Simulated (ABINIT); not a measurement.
# Quasiparticle gap of AlN (P6_3/mmc) in ABINIT

How does a plane-wave GW calculation on AlN (P6_3/mmc) run from the first input to the gap?

Main program and level: ABINIT 10.8.3; LDA and many-body steps on it, plane waves.

**1. Set-up**

The structure is hexagonal, space group P6_3/mmc (No. 194). The conventional cell has a = 3.312 Å, b = 3.312 Å, c = 4.188 Å, α = 90.00°, β = 90.00°, γ = 120.00°. Al has 5 N at 1.91 to 2.09 Å nearest. Nearest to N lie 5 Al at 1.91 to 2.09 Å. Farther neighbours and most contacts between anions are not listed.

The cell and positions are those that the Materials Project relaxed with its own functionals (PBE, PBE+U or r2SCAN), kept fixed. This is not the form that AlN usually takes at ambient conditions.

**2. Ground state**

This step: ABINIT 10.8.3; DFT, LDA, plane waves, norm-conserving pseudopotentials.

The ground-state density comes first.

File run.abi:

```
acell 3*1.0 Angstrom
rprim 
  3.312115741816 -0.000000000004 0.000000000000
  -1.656057870905 2.868376372688 0.000000000000
  0.000000000000 0.000000000000 4.187563000000
ntypat 2
znucl 13 7
natom 4
typat 1 1 2 2
xred 
  0.333333333333 0.666666666667 0.750000000000
  0.666666666667 0.333333333333 0.250000000000
  0.333333333333 0.666666666667 0.250000000000
  0.666666666667 0.333333333333 0.750000000000
pp_dirpath "pseudos"
pseudos "Al.upf, N.upf"
ecut 36
ngkpt 6 6 6
nshiftk 1
shiftk 0 0 0
kptopt 1
chksymbreak 0
nband 14
occopt 1
tolvrs 1e-10
nstep 60
prtwf 0
optforces 0
optstress 0
indata_prefix "in"
outdata_prefix "out"
tmpdata_prefix "tmp"
```

On the command line:

```bash
> OMP_NUM_THREADS=1 mpirun -n 4 abinit run.abi > log
```

Numbers of over 12 decimals in the logs are rounded to 6 here.

The program printed:

```text
.Version 10.8.3 of ABINIT. v10.8.2 released Aug 2026.

 Symmetries : space group P6_3/m m c (#194); Bravais hP (primitive hexag.)
================================================================================
 Values of the parameters that define the memory need of the present run
     intxc =       0    ionmov =       0      iscf =       7    lmnmax =       6
     lnmax =       6     mgfft =      45  mpssoang =       3    mqgrid =    3001
     natom =       4  nloc_mem =       1    nspden =       1   nspinor =       1
    nsppol =       1      nsym =      24    n1xccc =    2501    ntypat =       2
    occopt =       1   xclevel =       1
-    mband =          14        mffmem =           1         mkmem =           7
       mpw =        2800          nfft =       58320          nkpt =          28
================================================================================
  Rough estimation (10% accuracy) of disk space for files :
================================================================================

--------------------------------------------------------------------------------
------------- Echo of variables that govern the present computation ------------
--------------------------------------------------------------------------------
 -outvars: echo values of preprocessed input variables --------
            acell      1.8897261259E+00  1.8897261259E+00  1.8897261259E+00 Bohr

      chksymbreak           0
             ecut      3.60000000E+01 Hartree
-          fftalg         312

              ixc       -1012
              kpt      0.00000000E+00  0.00000000E+00  0.00000000E+00
                       1.66666667E-01  0.00000000E+00  0.00000000E+00
                       3.33333333E-01  0.00000000E+00  0.00000000E+00
                       5.00000000E-01  0.00000000E+00  0.00000000E+00
                       1.66666667E-01  1.66666667E-01  0.00000000E+00
                       3.33333333E-01  1.66666667E-01  0.00000000E+00
                       3.33333333E-01  3.33333333E-01  0.00000000E+00
                       0.00000000E+00  0.00000000E+00  1.66666667E-01
                       1.66666667E-01  0.00000000E+00  1.66666667E-01
   [... 17 further rows ...]
                       3.33333333E-01  1.66666667E-01  5.00000000E-01
                       3.33333333E-01  3.33333333E-01  5.00000000E-01
         kptrlatt        6    0    0      0    6    0      0    0    6
          kptrlen      3.75539499E+01
P           mkmem           7
            natom           4
            nband          14
            ngfft          36      36      45
             nkpt          28
            nstep          60
             nsym          24
           ntypat           2
              occ      2.000000  2.000000  2.000000  2.000000  2.000000  2.000000
                       2.000000  2.000000  0.000000  0.000000  0.000000  0.000000
                       0.000000  0.000000
        optforces           0
        optstress           0
            prtwf           0
            rprim      3.3121157418E+00 -4.0000000000E-12  0.0000000000E+00
[...]
spgroup         194

           tolvrs      1.00000000E-10

             xred      3.3333333333E-01  6.6666666667E-01  7.5000000000E-01
[...]
znucl       13.00000    7.00000

================================================================================

 chkinp: Checking input parameters for consistency.

================================================================================
== DATASET  1 ==================================================================
-   mpi_nproc: 4, omp_nthreads: 1 (-1 if OMP is not activated)

--- !DatasetInfo
iteration_state: {dtset: 1, }
dimensions: {natom: 4, nkpt: 28, mband: 14, nsppol: 1, nspinor: 1, nspden: 1, mpw: 2800, }
cutoff_energies: {ecut:  36.0, pawecutdg:  -1.0, }
electrons: {nelect:   1.60000000E+01, charge:   0.00000000E+00, occopt:   1.00000000E+00, tsmear:   1.00000000E-02, }

 Real(R)+Recip(G) space primitive vectors, cartesian coordinates (Bohr,Bohr^-1):
 R(1)=  6.2589916  0.0000000  0.0000000  G(1)=  0.1597701  0.0922433  0.0000000
 R(2)= -3.1294958  5.4204458  0.0000000  G(2)=  0.0000000  0.1844867  0.0000000
 R(3)=  0.0000000  0.0000000  7.9133472  G(3)=  0.0000000  0.0000000  0.1263688
 Unit cell volume ucvol=  2.6847237E+02 bohr^3
 Angles (23,13,12)=  9.00000000E+01  9.00000000E+01  1.20000000E+02 degrees

 getcut: wavevector=  0.0000  0.0000  0.0000  ngfft=  36  36  45
         ecut(hartree)=     36.000   => boxcut(ratio)=   2.05862

--- Pseudopotential description ------------------------------------------------
- Al Generated using ONCVPSP code by D. R. Hamann
- 13.00000   3.00000  180309                  znucl, zion, pspdat
12 -1012 2 -1 1854                            pspcod,pspxc,lmax,lloc,mmax
     nproj     2     2     2
  pspatm : epsatm=    0.57439143
         --- l  ekb(1:nproj) -->
[...]
pspatm: atomic psp has been read  and splines computed

- N Generated using ONCVPSP code by D. R. Hamann
-  7.00000   5.00000  180309                  znucl, zion, pspdat
12 -1012 1 -1 1058                            pspcod,pspxc,lmax,lloc,mmax
     nproj     2     2     0
  pspatm : epsatm=    5.30777321
         --- l  ekb(1:nproj) -->
[...]
pspatm: atomic psp has been read  and splines computed

   1.88229268E+02                                ecore*ucvol(ha*bohr**3)
--------------------------------------------------------------------------------

_setup2: Arith. and geom. avg. npw (full set) are    2770.097    2770.078

================================================================================

--- !BeginCycle
iteration_state: {dtset: 1, }
solver: {iscf: 7, nstep: 60, nline: 4, wfoptalg: 0, }
tolerances: {tolvrs: 1.00E-10, }

     iter   Etot(hartree)      deltaE(h)  residm     vres2
 ETOT  1  -25.364554650060    -2.536E+01 9.501E-02 9.773E+02
 ETOT  2  -25.433954184157    -6.940E-02 4.963E-02 7.267E+02
 ETOT  3  -25.670472669192    -2.365E-01 2.303E-02 2.857E+00
 ETOT  4  -25.671490715451    -1.018E-03 6.490E-03 6.610E-02
 ETOT  5  -25.671504993483    -1.428E-05 7.510E-03 1.440E-03
 ETOT  6  -25.671505136974    -1.435E-07 7.378E-03 9.892E-05
 ETOT  7  -25.671505175340    -3.837E-08 3.906E-03 1.504E-06
 ETOT  8  -25.671505175913    -5.735E-10 1.571E-03 9.397E-10
 ETOT  9  -25.671505175914    -1.883E-13 4.447E-04 4.426E-11

 At SCF step    9       vres2   =  4.43E-11 < tolvrs=  1.00E-10 =>converged.

--- !ResultsGS
iteration_state: {dtset: 1, }
comment   : Summary of ground state results
lattice_vectors:
- [  6.2589916,  -0.0000000,   0.0000000, ]
- [ -3.1294958,   5.4204458,   0.0000000, ]
- [  0.0000000,   0.0000000,   7.9133472, ]
lattice_lengths: [   6.25899,    6.25899,    7.91335, ]
lattice_angles: [ 90.000,  90.000, 120.000, ] # degrees, (23, 13, 12)
lattice_volume:   2.6847237E+02
convergence: {deltae: -1.883E-13, res2:  4.426E-11, residm:  4.447E-04, diffor:  0.000E+00, }
etotal    :  -2.56715052E+01
entropy   :   0.00000000E+00
fermie    :   2.74842722E-01
cartesian_stress_tensor: null
pressure_GPa: null
xred      :
- [  3.3333E-01,   6.6667E-01,   7.5000E-01, Al]
- [  6.6667E-01,   3.3333E-01,   2.5000E-01, Al]
- [  3.3333E-01,   6.6667E-01,   2.5000E-01,  N]
- [  6.6667E-01,   3.3333E-01,   7.5000E-01,  N]
cartesian_forces: null
force_length_stats: {min: null, max: null, mean: null, }

 Integrated electronic density in atomic spheres:
 ------------------------------------------------
 Atom  Sphere_radius  Integrated_density
[...]
4        2.00000          5.36280081
================================================================================

 ----iterations are completed or convergence reached----

 Mean square residual over all n,k,spin=   32.094E-07; max=  44.470E-05
 reduced coordinates (array xred) for    4 atoms
       0.333333333333      0.666666666667      0.750000000000
       0.666666666667      0.333333333333      0.250000000000
       0.333333333333      0.666666666667      0.250000000000
       0.666666666667      0.333333333333      0.750000000000
 rms dE/dt=  0.0000E+00; max dE/dt=  0.0000E+00; dE/dt below (all hartree)
    1       0.000000000000      0.000000000000      0.000000000000
    2       0.000000000000      0.000000000000      0.000000000000
    3       0.000000000000      0.000000000000      0.000000000000
    4       0.000000000000      0.000000000000      0.000000000000

 cartesian coordinates (angstrom) at end:
    1      2e-12     1.912251     3.140672
    2      1.656058     0.956125     1.046891
    3      2e-12     1.912251     1.046891
    4      1.656058     0.956125     3.140672
 length scales=  1.889726125908  1.889726125908  1.889726125908 bohr
              =  1.000000000000  1.000000000000  1.000000000000 angstroms
 prteigrs : about to open file out_EIG
 Fermi (or HOMO) energy (hartree) =   0.27484   Average Vxc (hartree)=  -0.41157
 Eigenvalues (hartree) for nkpt=  28  k points:
 kpt#   1, nband= 14, wtk=  0.00463, kpt=  0.0000  0.0000  0.0000 (reduced coord)
  -0.33554   -0.19833    0.02160    0.15479    0.15479    0.21596    0.21596    0.27484
   0.39603    0.43142    0.57190    0.57190    0.68118    0.68119
 prteigrs : prtvol=0 or 1, do not print more k-points.

--- !EnergyTerms
iteration_state     : {dtset: 1, }
comment             : Components of total free energy in Hartree
kinetic             :  1.64485010922273E+01
hartree             :  5.55346338320609E+00
xc                  : -8.51495491632122E+00
Ewald energy        : -2.21794904122372E+01
psp_core            :  7.01112252912072E-01
local_psp           : -1.61982292738656E+01
non_local_psp       : -1.48190730183494E+00
total_energy        : -2.56715051759135E+01
total_energy_eV     : -6.98557242857483E+02
band_energy         :  6.22492492155992E-01

== END DATASET(S) ==============================================================
================================================================================

 -outvars: echo values of variables after computation  --------
           etotal     -2.5671505176E+01
            nband          14
             nkpt          28
          spgroup         194
 [... the other variables as echoed above ...]

 Calculation completed.
```

It took 10 s on 4 MPI ranks of Arm Neoverse V1, shared host; peak memory 0.29 GiB.

This step gave:

| Item | Value |
| --- | --- |
| total energy | -698.5572 eV |
| gap | 3.298 eV |
| k of the valence top | 0, 0, 0 |
| k of the conduction bottom | 0, 0, 0 |
| least direct gap | 3.298 eV |

The gap is direct, at Γ.

(Continued in part 2 of 3.)

[Paths, hosts, dates, memory and timing lines, banners, echoed tables and standing remarks are left out of the program output.]

[Logs are printed without paths, hosts, clocks, repeated set-up lines and the standing remarks that a program may print on its own settings, such as how far it seeks lower states.]

[Runs of the session that timed out or met a known fault of the program may be left out.]

[Hosts, paths, dates, database ids (printed as entryN), source tags and the programs' standing remarks are cut or masked in the printed files.]

[G0W0 gaps are taken among the corrected bands and points alone; a level outside them can change the order at an edge.]

[Where the unnamed code stands beside ABINIT at settings called matched, ABINIT's density can come from a denser mesh and the files from another edition; pairs whose starting gaps differed by over 0.03 eV were left out, so agreement reads better than it is.]
